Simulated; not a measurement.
# Be_Ca (−1) in a 54-atom cell of CaO (Fm-3m)

How does the lattice of CaO (Fm-3m) respond to Be_Ca at charge −1, and which states lie at the filling edge? The model is a cell of 54 host atoms with 1 Ca taken out and 1 Be put in.

Main program and level: unnamed code; plane-wave PAW DFT, r2SCAN; relaxation and single points of a defect supercell at fixed charge in a uniform background.

### Step 1. Starting point

The cell holds 54 atoms: 26 Ca, 27 O and 1 Be. Its edges and angles: a = 10.173 Å, b = 10.173 Å, c = 10.173 Å, α = 60.0°, β = 60.0°, γ = 60.0°. It derives from CaO (space group Fm-3m). Nearest the centre at fractional (0.667, 0.667, 0.333): Be51 at 0.00 Å, O32 at 2.40 Å, O28 at 2.40 Å, O44 at 2.40 Å, O34 at 2.40 Å, O46 at 2.40 Å, O50 at 2.40 Å, Ca45 at 3.39 Å. The cell carries charge −1.

Screening for the image-charge correction: ε∞ = 3.85, ε0 = 16.67, computed on the host (DFPT, PBEsol, on the r2SCAN cell), and a cell off the functional's own equilibrium shifts the ionic part.

The cell's shortest repeat is 10.2 Å.

Spin is on, and the cell's moment is fixed at 1 μB.

### Step 2. Relaxing the atoms, r2SCAN

Random displacements of about 0.05 Å break the site symmetry at the start, so that the relaxation can reach a distorted minimum if there is one. Forces are taken at one point at (¼, ¼, ¼). The cell holds 1 electron more than the neutral one, with a uniform background that keeps it neutral on the whole. The electron count is odd, so at least one spin is unpaired; this run locks the moment at 1 μB.

The input, qm1_M1.relax/input.yaml:

```yaml
crystal:
  lattice:
    - [0.0, 7.19307716, 7.19307716]
    - [7.19307716, 0.0, 7.19307716]
    - [7.19307716, 7.19307716, 0.0]
  atoms:
    - { symbol: Ca, position: [0.0, 0.0, 0.0] }
    - { symbol: O, position: [0.16666667, 0.16666667, 0.16666667] }
    - { symbol: Ca, position: [0.0, 0.0, 0.33333333] }
    - { symbol: O, position: [0.16666667, 0.16666667, 0.5] }
    - { symbol: Ca, position: [0.0, 0.0, 0.66666667] }
    - { symbol: O, position: [0.16666667, 0.16666667, 0.83333333] }
    - { symbol: Ca, position: [0.0, 0.33333333, 0.0] }
    - { symbol: O, position: [0.16666667, 0.5, 0.16666667] }
    - { symbol: Ca, position: [0.0, 0.33333333, 0.33333333] }
    - { symbol: O, position: [0.16666667, 0.5, 0.5] }
    - { symbol: Ca, position: [0.0, 0.33333333, 0.66666667] }
    - { symbol: O, position: [0.16666667, 0.5, 0.83333333] }
    - { symbol: Ca, position: [0.0, 0.66666667, 0.0] }
    - { symbol: O, position: [0.16666667, 0.83333333, 0.16666667] }
    - { symbol: Ca, position: [0.0, 0.66666667, 0.33333333] }
    - { symbol: O, position: [0.16666667, 0.83333333, 0.5] }
    - { symbol: Ca, position: [0.0, 0.66666667, 0.66666667] }
    - { symbol: O, position: [0.16666667, 0.83333333, 0.83333333] }
    - { symbol: Ca, position: [0.33333333, 0.0, 0.0] }
    - { symbol: O, position: [0.5, 0.16666667, 0.16666667] }
    - { symbol: Ca, position: [0.33333333, 0.0, 0.33333333] }
    - { symbol: O, position: [0.5, 0.16666667, 0.5] }
    - { symbol: Ca, position: [0.33333333, 0.0, 0.66666667] }
    - { symbol: O, position: [0.5, 0.16666667, 0.83333333] }
    - { symbol: Ca, position: [0.33333333, 0.33333333, 0.0] }
    - { symbol: O, position: [0.5, 0.5, 0.16666667] }
    - { symbol: Ca, position: [0.33333333, 0.33333333, 0.33333333] }
    - { symbol: O, position: [0.5, 0.5, 0.5] }
    - { symbol: Ca, position: [0.33333333, 0.33333333, 0.66666667] }
    - { symbol: O, position: [0.5, 0.5, 0.83333333] }
    - { symbol: Ca, position: [0.33333333, 0.66666667, 0.0] }
    - { symbol: O, position: [0.5, 0.83333333, 0.16666667] }
    - { symbol: Ca, position: [0.33333333, 0.66666667, 0.33333333] }
    - { symbol: O, position: [0.5, 0.83333333, 0.5] }
    - { symbol: Ca, position: [0.33333333, 0.66666667, 0.66666667] }
    - { symbol: O, position: [0.5, 0.83333333, 0.83333333] }
    - { symbol: Ca, position: [0.66666667, 0.0, 0.0] }
    - { symbol: O, position: [0.83333333, 0.16666667, 0.16666667] }
    - { symbol: Ca, position: [0.66666667, 0.0, 0.33333333] }
    - { symbol: O, position: [0.83333333, 0.16666667, 0.5] }
    - { symbol: Ca, position: [0.66666667, 0.0, 0.66666667] }
    - { symbol: O, position: [0.83333333, 0.16666667, 0.83333333] }
    - { symbol: Ca, position: [0.66666667, 0.33333333, 0.0] }
    - { symbol: O, position: [0.83333333, 0.5, 0.16666667] }
    - { symbol: Ca, position: [0.66666667, 0.33333333, 0.33333333] }
    - { symbol: O, position: [0.83333333, 0.5, 0.5] }
    - { symbol: Ca, position: [0.66666667, 0.33333333, 0.66666667] }
    - { symbol: O, position: [0.83333333, 0.5, 0.83333333] }
    - { symbol: Ca, position: [0.66666667, 0.66666667, 0.0] }
    - { symbol: O, position: [0.83333333, 0.83333333, 0.16666667] }
    - { symbol: Be, position: [0.66666667, 0.66666667, 0.33333333] }
    - { symbol: O, position: [0.83333333, 0.83333333, 0.5] }
    - { symbol: Ca, position: [0.66666667, 0.66666667, 0.66666667] }
    - { symbol: O, position: [0.83333333, 0.83333333, 0.83333333] }
  host:
    repeats: [3, 3, 3]
    atoms:
      - { symbol: Ca, position: [0.0, 0.0, 0.0] }
      - { symbol: O, position: [0.5, 0.5, 0.5] }
total_charge: -1
basis:
  ecutwfc: 500
  xc_grid: 2
hamiltonian:
  xc: r2scan
  pseudopotentials: { kind: paw, paw: { folder: soft_1 } }
kpoints:
  mp_grid: { grid: [1, 1, 1], shift: [0.25, 0.25, 0.25] }
magnetization:
  spin_polarized: true
  initial_magnetization: 1
  spin_locking: { lock_magnetization: hard }
scf:
  occupations: { method: fixed }
  max_iter: 100
output:
  forces: true
  charged_corrections:
    epsilon: 3.85
    static_epsilon: 16.67
    defect_position: [0.666667, 0.666667, 0.333333]
relax:
  f_tol: 0.02
  max_steps: 80
  random_displacement: { amplitude: 0.05, seed: 2272 }
checkpoint:
  write: "../qm1_M1.relax.run"
  compress: false
  write_wavefunctions: true
  write_every: 100000
```

Launch:

```bash
$ dft run input.yaml --threads 4 --pin off --max-ram 7536MiB --backend cpu --events-out ev --progress --plain --runs-dir out
```

Numbers of over 12 decimals in the logs are rounded to 6 here.

Output:

```text
[... repeated set-up lines and file paths are left out, and long positions are rounded to six places ...]
Warning: This run holds its total moment fixed (magnetization.spin_locking.lock_magnetization: hard) and mixes its density by anderson or broyden (scf.mixing.algorithm, typed or taken by auto). [...]
Engine: dft, x86_64-unknown-linux-gnu
Pseudopotentials: kind: paw
Pseudopotential: Ca, paw, valence charge 10, recommended cutoff 500 eV (meta_gga), soft_1/Ca.paw
Pseudopotential: O, paw, valence charge 6, recommended cutoff 500 eV (meta_gga), soft_1/O.paw
Pseudopotential: Be, paw, valence charge 2, recommended cutoff 500 eV (meta_gga), soft_1/Be.paw
Functional definition: r2SCAN
  parameter k0 = 0.174
  parameter k1 = 0.065
  parameter a1 = 4.9479
  exchange = r2scan_x(k0 = k0, k1 = k1, a1 = a1)
  correlation = r2scan_c
Crystal: 54 atoms, lattice volume = 744.345 Å³
Basis set: ecut = 500 eV, 18883 PW (Γ), exchange–correlation on 150×150×150 points (8 copies of the dense FFT grid, shifted against one another)
Bands: 267, of which v1, the nominal top of the filled ones, is band 213 counted from 1 (212 counted from 0)
Symmetry: 1 space group operations
k-points: 1
Non-local potential: Ca, projectors of the file, l = 0: 3, l = 1: 2, l = 2: 2
Non-local potential: O, projectors of the file, l = 0: 2, l = 1: 2, l = 2: 1
Non-local potential: Be, projectors of the file, l = 0: 2, l = 1: 2, l = 2: 1
PAW form: soft (Blöchl's): semilocal exchange-correlation on the pseudo side does not see the compensation charge
PAW frozen core: Ca, regenerated for the run's functional (the file was generated under x = pbe(κ = 0.804, μ = 0.219515), c = pbe(β = 0.066725))
PAW frozen core: O, regenerated for the run's functional (the file was generated under x = pbe(κ = 0.804, μ = 0.219515), c = pbe(β = 0.066725))
PAW frozen core: Be, regenerated for the run's functional (the file was generated under x = pbe(κ = 0.804, μ = 0.219515), c = pbe(β = 0.066725))
PAW one-centre angular grid: Ca, 302 points (default); XC on 160 Gauss nodes
PAW one-centre angular grid: O, 302 points (default); XC on 160 Gauss nodes
PAW one-centre angular grid: Be, 302 points (default); XC on 224 Gauss nodes
Initial density: superposition of atomic densities (chi_scale 0.1, normalization cell, long waves kept (reshape's long-wave potential 0.24 eV rms))
Starting moments: Σ|m| = 1 μB on 54 of 54 sites
Initial wavefunctions: pseudopotential atomic-orbital guess
Functional: x = r2scan, c = r2scan; τ floored in thin density (d = 2e-4 eV/Å³)
SCF iter   1: F=—  HF=-62902.653598 eV  |F-HF|=—  |Δ(HF+E_count)|=         —  Δρ=4.61e-2 (↑4.61e-2 ↓4.53e-2)  dr2=6.54e1  dr2_τ=3.32e-1  dr2_m=1.05e-2  M=1.000 μB ∫|m|=1.013 μB  β_m=1.20  ethr=3.10e-3  ⟨swp⟩=11.0  Hψ=2835  notcnv=0  defer=108
preconditioner: auto → Resta (q_TF=auto, 2.485 Å⁻¹)  ε∞=3.1  [insulator: Δε(μ)=0.002 eV  Ē_g=18.107 eV  n_scr=180 (ndim 8)  ℏωp=26.3 eV  f_vac=0.000  ε∞_Penn≈3.1]
spin=Collinear: Resta preconditioning applied to the charge; magnetization (m = ρ↑ − ρ↓) channel mixes plain (no charge-response kernel on spin).
SCF iter   2: F=—  HF=-62894.625949 eV  |F-HF|=—  |Δ(HF+E_count)|=    8.03e0  Δρ=1.89e-2 (↑1.89e-2 ↓1.88e-2)  dr2=1.43e1  dr2_τ=2.32e-1  dr2_m=1.15e-3  M=1.000 μB ∫|m|=1.049 μB  β_m=1.20  ethr=3.10e-3  ⟨swp⟩=5.0  Hψ=1202  notcnv=0  defer=102  κ⁻¹=1.0e0(r=1)
SCF iter   3: F=—  HF=-62893.471430 eV  |F-HF|=—  |Δ(HF+E_count)|=    1.15e0  Δρ=1.18e-2 (↑1.18e-2 ↓1.17e-2)  dr2=5.71e0  dr2_τ=4.84e-2  dr2_m=1.06e-3  M=1.000 μB ∫|m|=1.081 μB  β_m=1.20  ethr=3.10e-3  ⟨swp⟩=3.0  Hψ=898  notcnv=0  defer=100  κ⁻¹=4.2e-2(r=2)
SCF iter   4: F=—  HF=-62894.216959 eV  |F-HF|=—  |Δ(HF+E_count)|=   7.46e-1  Δρ=4.80e-3 (↑4.80e-3 ↓4.78e-3)  dr2=6.34e-1  dr2_τ=9.70e-3  dr2_m=8.70e-3  M=1.000 μB ∫|m|=1.114 μB  β_m=1.20  ethr=1.34e-3  ⟨swp⟩=5.0  Hψ=841  notcnv=0  defer=102  κ⁻¹=9.0e-3(r=3)
SCF iter   5: F=—  HF=-62894.475370 eV  |F-HF|=—  |Δ(HF+E_count)|=   2.58e-1  Δρ=4.95e-3 (↑4.95e-3 ↓3.19e-3)  dr2=1.00e0  dr2_τ=6.13e-3  dr2_m=2.32e-2  M=1.000 μB ∫|m|=1.086 μB  β_m=1.20  ethr=1.49e-4  ⟨swp⟩=3.0  Hψ=740  notcnv=0  defer=103  κ⁻¹=3.6e-3(r=4)
SCF iter   6: F=—  HF=-62894.464996 eV  |F-HF|=—  |Δ(HF+E_count)|=   1.04e-2  Δρ=5.27e-3 (↑5.27e-3 ↓3.26e-3)  dr2=1.11e0  dr2_τ=7.01e-3  dr2_m=3.03e-2  M=1.000 μB ∫|m|=1.087 μB  β_m=1.20  ethr=1.49e-4  ⟨swp⟩=2.5  Hψ=608  notcnv=0  defer=103  κ⁻¹=3.9e-5(r=5)
SCF iter   7: F=—  HF=-62894.480681 eV  |F-HF|=—  |Δ(HF+E_count)|=   1.57e-2  Δρ=2.49e-3 (↑2.49e-3 ↓2.38e-3)  dr2=2.38e-1  dr2_τ=2.27e-3  dr2_m=6.00e-3  M=1.000 μB ∫|m|=1.111 μB  β_m=1.20  ethr=1.49e-4  ⟨swp⟩=3.5  Hψ=715  notcnv=0  defer=103  κ⁻¹=1.4e-5(r=6)
SCF iter   8: F=—  HF=-62894.543933 eV  |F-HF|=—  |Δ(HF+E_count)|=   6.33e-2  Δρ=5.99e-3 (↑5.99e-3 ↓8.87e-4)  dr2=1.11e0  dr2_τ=3.40e-3  dr2_m=6.26e-2  M=1.000 μB ∫|m|=1.182 μB  β_m=1.20  ethr=5.61e-5  ⟨swp⟩=4.5  Hψ=762  notcnv=0  defer=105  κ⁻¹=1.3e-5(r=7)
SCF iter   9: F=—  HF=-62894.505592 eV  |F-HF|=—  |Δ(HF+E_count)|=   3.83e-2  Δρ=2.04e-3 (↑2.04e-3 ↓6.22e-4)  dr2=1.32e-1  dr2_τ=5.50e-4  dr2_m=6.12e-3  M=1.000 μB ∫|m|=1.113 μB  β_m=1.20  ethr=5.61e-5  ⟨swp⟩=3.0  Hψ=612  notcnv=0  defer=105  κ⁻¹=1.2e-5(r=8)
SCF iter  10: F=—  HF=-62894.503510 eV  |F-HF|=—  |Δ(HF+E_count)|=   2.08e-3  Δρ=8.72e-4 (↑8.72e-4 ↓3.59e-4)  dr2=2.64e-2  dr2_τ=1.17e-4  dr2_m=1.21e-3  M=1.000 μB ∫|m|=1.109 μB  β_m=1.20  ethr=3.10e-5  ⟨swp⟩=2.0  Hψ=604  notcnv=0  defer=105  κ⁻¹=5.1e-5(r=8)
SCF iter  11: F=—  HF=-62894.503401 eV  |F-HF|=—  |Δ(HF+E_count)|=   1.09e-4  Δρ=1.71e-4 (↑1.58e-4 ↓1.71e-4)  dr2=7.79e-4  dr2_τ=1.39e-5  dr2_m=1.59e-5  M=1.000 μB ∫|m|=1.099 μB  β_m=1.20  ethr=6.21e-6  ⟨swp⟩=3.5  Hψ=611  notcnv=0  defer=105  κ⁻¹=6.9e-5(r=8)
SCF iter  12: F=—  HF=-62894.505215 eV  |F-HF|=—  |Δ(HF+E_count)|=   1.81e-3  Δρ=1.09e-4 (↑1.09e-4 ↓7.72e-5)  dr2=2.51e-4  dr2_τ=3.89e-6  dr2_m=1.05e-5  M=1.000 μB ∫|m|=1.095 μB  β_m=1.20  ethr=1.83e-7  ⟨swp⟩=3.0  Hψ=715  notcnv=0  defer=105  κ⁻¹=2.8e-5(r=8)
SCF iter  13: F=—  HF=-62894.505313 eV  |F-HF|=—  |Δ(HF+E_count)|=   9.74e-5  Δρ=9.16e-5 (↑9.16e-5 ↓3.89e-5)  dr2=2.33e-4  dr2_τ=1.38e-6  dr2_m=1.12e-5  M=1.000 μB ∫|m|=1.096 μB  β_m=1.20  ethr=5.92e-8  ⟨swp⟩=2.5  Hψ=602  notcnv=0  defer=105  κ⁻¹=5.1e-6(r=8)
SCF iter  14: F=—  HF=-62894.505323 eV  |F-HF|=—  |Δ(HF+E_count)|=   1.01e-5  Δρ=1.71e-5 (↑1.71e-5 ↓1.61e-5)  dr2=7.73e-6  dr2_τ=9.15e-8  dr2_m=1.95e-7  M=1.000 μB ∫|m|=1.097 μB  β_m=1.20  ethr=2.35e-9  ⟨swp⟩=3.0  Hψ=1571  notcnv=0  κ⁻¹=1.1e-6(r=8)
[...]
SCF iter   2: F=—  HF=-62897.434846 eV  |F-HF|=—  |Δ(HF+E_count)|=   2.67e-3  Δρ=1.29e-4 (↑1.29e-4 ↓1.22e-4)  dr2=5.03e-4  dr2_τ=7.66e-6  dr2_m=1.19e-6  M=1.000 μB ∫|m|=1.120 μB  β_m=1.20  ethr=2.88e-7  ⟨swp⟩=2.0  Hψ=997  notcnv=0  defer=105  κ⁻¹=1.0e0(r=1)
SCF iter   3: F=—  HF=-62897.434732 eV  |F-HF|=—  |Δ(HF+E_count)|=   1.14e-4  Δρ=7.36e-5 (↑7.36e-5 ↓7.27e-5)  dr2=1.63e-4  dr2_τ=2.10e-6  dr2_m=3.66e-8  M=1.000 μB ∫|m|=1.120 μB  β_m=1.20  ethr=1.18e-7  ⟨swp⟩=2.5  Hψ=802  notcnv=0  defer=102  κ⁻¹=4.0e-2(r=2)
SCF iter   4: F=—  HF=-62897.434733 eV  |F-HF|=—  |Δ(HF+E_count)|=   1.17e-6  Δρ=3.25e-5 (↑2.78e-5 ↓3.25e-5)  dr2=2.18e-5  dr2_τ=4.43e-7  dr2_m=1.33e-7  M=1.000 μB ∫|m|=1.120 μB  β_m=1.20  ethr=3.83e-8  ⟨swp⟩=2.0  Hψ=797  notcnv=0  defer=93  κ⁻¹=2.9e-3(r=3)
SCF iter   5: F=—  HF=-62897.436161 eV  |F-HF|=—  |Δ(HF+E_count)|=   1.43e-3  Δρ=1.24e-5 (↑1.23e-5 ↓1.24e-5)  dr2=3.77e-6  dr2_τ=8.14e-8  dr2_m=8.94e-9  M=1.000 μB ∫|m|=1.120 μB  β_m=1.20  ethr=5.12e-9  ⟨swp⟩=2.0  Hψ=603  notcnv=0  defer=93  κ⁻¹=3.7e-4(r=4)
SCF iter   6: F=—  HF=-62897.436161 eV  |F-HF|=—  |Δ(HF+E_count)|=   5.13e-8  Δρ=4.14e-6 (↑3.95e-6 ↓4.14e-6)  dr2=4.86e-7  dr2_τ=9.18e-9  dr2_m=9.28e-9  M=1.000 μB ∫|m|=1.120 μB  β_m=1.20  ethr=8.87e-10  ⟨swp⟩=2.0  Hψ=814  notcnv=0  defer=93  κ⁻¹=5.9e-5(r=5)
SCF iter   7: F=—  HF=-62897.436161 eV  |F-HF|=—  |Δ(HF+E_count)|=   1.17e-7  Δρ=2.53e-6 (↑2.46e-6 ↓2.53e-6)  dr2=1.03e-7  dr2_τ=2.71e-9  dr2_m=3.54e-9  M=1.000 μB ∫|m|=1.120 μB  β_m=1.20  ethr=1.14e-10  ⟨swp⟩=2.0  Hψ=604  notcnv=0  defer=93  κ⁻¹=2.4e-5(r=6)
SCF iter   8: F=-62897.436161 eV  HF=-62897.436161 eV  |F-HF|=9.68e-9  |Δ(HF+E_count)|=   4.46e-8  Δρ=1.57e-6 (↑1.53e-6 ↓1.57e-6)  dr2=3.13e-8  dr2_τ=1.07e-9  dr2_m=2.53e-10  M=1.000 μB ∫|m|=1.120 μB  ethr=2.35e-11  ⟨swp⟩=3.0  Hψ=1392  notcnv=0
SCF 16 converged in 8 iterations: F = -62897.436161 eV  dr2 = 3.13e-8
relax step  16: F+E_penalty+E_count = -62897.43616103 eV  Δ(F+E_penalty+E_count) = -2.962e-4 eV  max|allowed force component| = 5.016e-3 eV/Å  Δτ_max = 0.0034 Å  (8 SCF iters, accepted)
NSCF: frozen V_eff on 1 k-points
the band table was solved once a step of the walk had ended and its energy, with any forces and stress, was formed, with the checks that follow a solve (2454 applications of the Hamiltonian). They found nothing against the state; [...]
iter 1 solved again at ethr=7.36e-12 eV; its pass at ethr=3.10e-3 eV (dr2=3.13e-8 eV) is discarded
SCF iter   1: F=—  HF=-62897.436161 eV  |F-HF|=—  |Δ(HF+E_count)|=         —  Δρ=1.57e-6 (↑1.53e-6 ↓1.57e-6)  dr2=3.13e-8  dr2_τ=1.07e-9  dr2_m=2.53e-10  M=1.000 μB ∫|m|=1.120 μB  β_m=1.20  ethr=7.36e-12  ⟨swp⟩=1.0  Hψ=1490  notcnv=0
SCF iter   2: F=-62897.436161 eV  HF=-62897.436161 eV  |F-HF|=7.68e-9  |Δ(HF+E_count)|=   5.20e-9  Δρ=1.15e-6 (↑1.15e-6 ↓1.12e-6)  dr2=1.86e-8  dr2_τ=6.13e-10  dr2_m=4.01e-11  M=1.000 μB ∫|m|=1.120 μB  ethr=7.36e-12  ⟨swp⟩=2.0  Hψ=967  notcnv=0
SCF 17 converged in 2 iterations: F = -62897.436161 eV  dr2 = 1.86e-8
NSCF: frozen V_eff on 1 k-points
the band table was solved once a step of the walk had ended and its energy, with any forces and stress, was formed, with the checks that follow a solve (1756 applications of the Hamiltonian). They found nothing against the state; [...]
SCF converged after 2 iterations
Stability not checked: this state was not tested for a lower state beside it, because the mixer in use, unlike msr1, does not test its closes by its own steps (another_mixer; see scf.mixing.algorithm and scf.lower_state_search)
Magnetization: 1.0000 μB (213.0000 up, 212.0000 down)
Absolute magnetization: 1.1215 μB (∫|ρ↑−ρ↓|, with the PAW one-centre terms)
Spin contamination: 0.0003 ħ² per cell (⟨S²⟩ above its minimum at these occupations)
Per-site moments (μB) at R_I (Å): [(0.016700, 0.967880), (-0.000938441, 0.957244), (0.015098, 0.986814), [... 51 left out ...]
Free energy (F): -62897.436161 eV
Harris-Foulkes:  -62897.436161 eV  (|F-HF|=7.68e-9)
Internal energy: -62897.436161 eV  (E = F + TS)
E sigma→0 (E₀):  -62897.436161 eV
Fermi energy:    11.837732 (↑ 11.837732, ↓ 7.126529) eV
--- Per-component energies (eV) ---
  E_band       = -3027.396571
  E_kinetic    = 11302.961386
  E_local      = -24080.518756  (includes V_loc(G=0)·N_el)
  E_nonlocal   = 3731.517516
  E_hartree    = 8064.028724
  E_xc         = -5302.715459
  E_vxc        = -7547.427597  (∫ρ·V_xc dr)
  E_paw        = -27157.648761  (= ΣΔE_a)
  E_vpaw       = -3025.954303  (= ΣTr[D̂ρ^β])
  E_aug_tail   = 0.007259  (compensation charges beyond the density's cutoff)
  E_vtau       = 463.960618  (kinetic-family band-sum trace: ∫τ·v_τ [+ j·A + Jᵃ·Aᵃ] dr)
  E_ewald      = -29448.456328
  E_core_change = -6.611741  (= ΣΔE_core)
  E_smearing   = -0.000000  (= −TS)
  E_closure    = -0.000000  (closes the sum)
  E_deformation_potential = -18.921423  (in the stress; not in F)
  Σ components = -62897.436161   (vs F -62897.436161, Δ=0.00e0)
--- Forces (eV/Å), atoms counted from 1 ---
  atom   1  Ca     0.00308874     0.00061614    -0.00193500
  atom   2  O      0.00276555    -0.00086451     0.00070526
  [... 25 atoms left out ...]
  atom  28  O     -0.00125290     0.00124349    -0.00052308
  [... 3 atoms left out ...]
  atom  32  O      0.00137239    -0.00076211    -0.00109524
  [... 1 atom left out ...]
  atom  34  O     -0.00117582    -0.00215431     0.00040039
  atom  35  Ca    -0.00208656     0.00007235     0.00020430
  [... 8 atoms left out ...]
  atom  44  O     -0.00050217     0.00015995     0.00005788
  atom  45  Ca     0.00078311    -0.00126773    -0.00119757
  atom  46  O      0.00073054    -0.00118047    -0.00086806
  [... 2 atoms left out ...]
  atom  49  Ca     0.00173616    -0.00142561    -0.00087850
  atom  50  O      0.00218962    -0.00171387    -0.00006547
  atom  51  Be    -0.00255876    -0.00052752    -0.00125874
  [... 3 atoms left out ...]
  max |Σ_I F_I| component: 2.23e-2 eV/Å
--- Charged-cell corrections in eV (Makov–Payne, q = -1.000 e, ε = 16.670) ---
  F (periodic)     = -62897.436161  (uncorrected; the corrections below are reported, never added to it)
  E_corr1          = +0.137647  (monopole, q²α_M/2εL)
  F Makov-Payne    = -62897.298514  (F + E_corr1; no measured alignment; for a localised charge, not one spread in a band: unchecked)
  no potential alignment in this run, which stands beside a crystal: run the host's input off dft write-host-input, and read the two finished runs by dft place-levels (neither reads a slab, a wire or a sheet, whose cell leaves a vacuum)
--- Band table (eV) ---
  k-point 0 ↑: bands = ["-32.1088", "-32.0746", "-32.0612", "-31.8927", [... 259 left out ...] "15.5288", "15.5414", "15.5892", "15.5964"]
  k-point 0 ↓: bands = ["-32.0813", "-32.0489", "-32.0362", "-31.8709", [... 259 left out ...] "15.5711", "15.5833", "15.6222", "15.6403"]
--- Relaxed structure (16 steps of the walk, 14 accepted, 0 SCFs on fresh bases) ---
  F+E_penalty+E_count = -62897.43616103 eV   max|allowed force component| = 5.016e-3 eV/Å
  atoms:
    - { symbol: Ca, position: [-0.003219, 0.002458, 0.000267] }
    - { symbol: O, position: [0.161753, 0.170810, 0.165156] }
    [... 25 atoms left out ...]
    - { symbol: O, position: [0.484052, 0.489662, 0.512725] }
    [... 3 atoms left out ...]
    - { symbol: O, position: [0.484200, 0.846689, 0.155568] }
    [... 1 atom left out ...]
    - { symbol: O, position: [0.484773, 0.846643, 0.512812] }
    - { symbol: Ca, position: [0.339979, 0.668405, 0.657638] }
    [... 8 atoms left out ...]
    - { symbol: O, position: [0.823149, 0.524280, 0.190348] }
    - { symbol: Ca, position: [0.661382, 0.339933, 0.339156] }
    - { symbol: O, position: [0.822985, 0.524009, 0.462743] }
    [... 2 atoms left out ...]
    - { symbol: Ca, position: [0.661447, 0.673082, 0.005937] }
    - { symbol: O, position: [0.822971, 0.796678, 0.190056] }
    - { symbol: Be, position: [0.785956, 0.627519, 0.293570] }
    [... 3 atoms left out ...]
```

It took 4.2 min on 4 threads of Intel Xeon Platinum 8559C (Emerald Rapids), shared host; peak memory 3.2 GiB.

(Part 1 of 2 ends here.)

[Logs are printed without paths, hosts, clocks, repeated set-up lines and the standing remarks that a program may print on its own settings, such as how far it seeks lower states.]

[Hosts, paths, dates, database ids (printed as entryN), source tags and the programs' standing remarks are cut or masked in the printed files.]

[A defect's name tells the site on which it was built; relaxed atoms can leave that site.]

[For some hosts the program warned that the k-mesh of the response run may be too coarse for force constants and the static dielectric constant; such warnings are not shown here.]
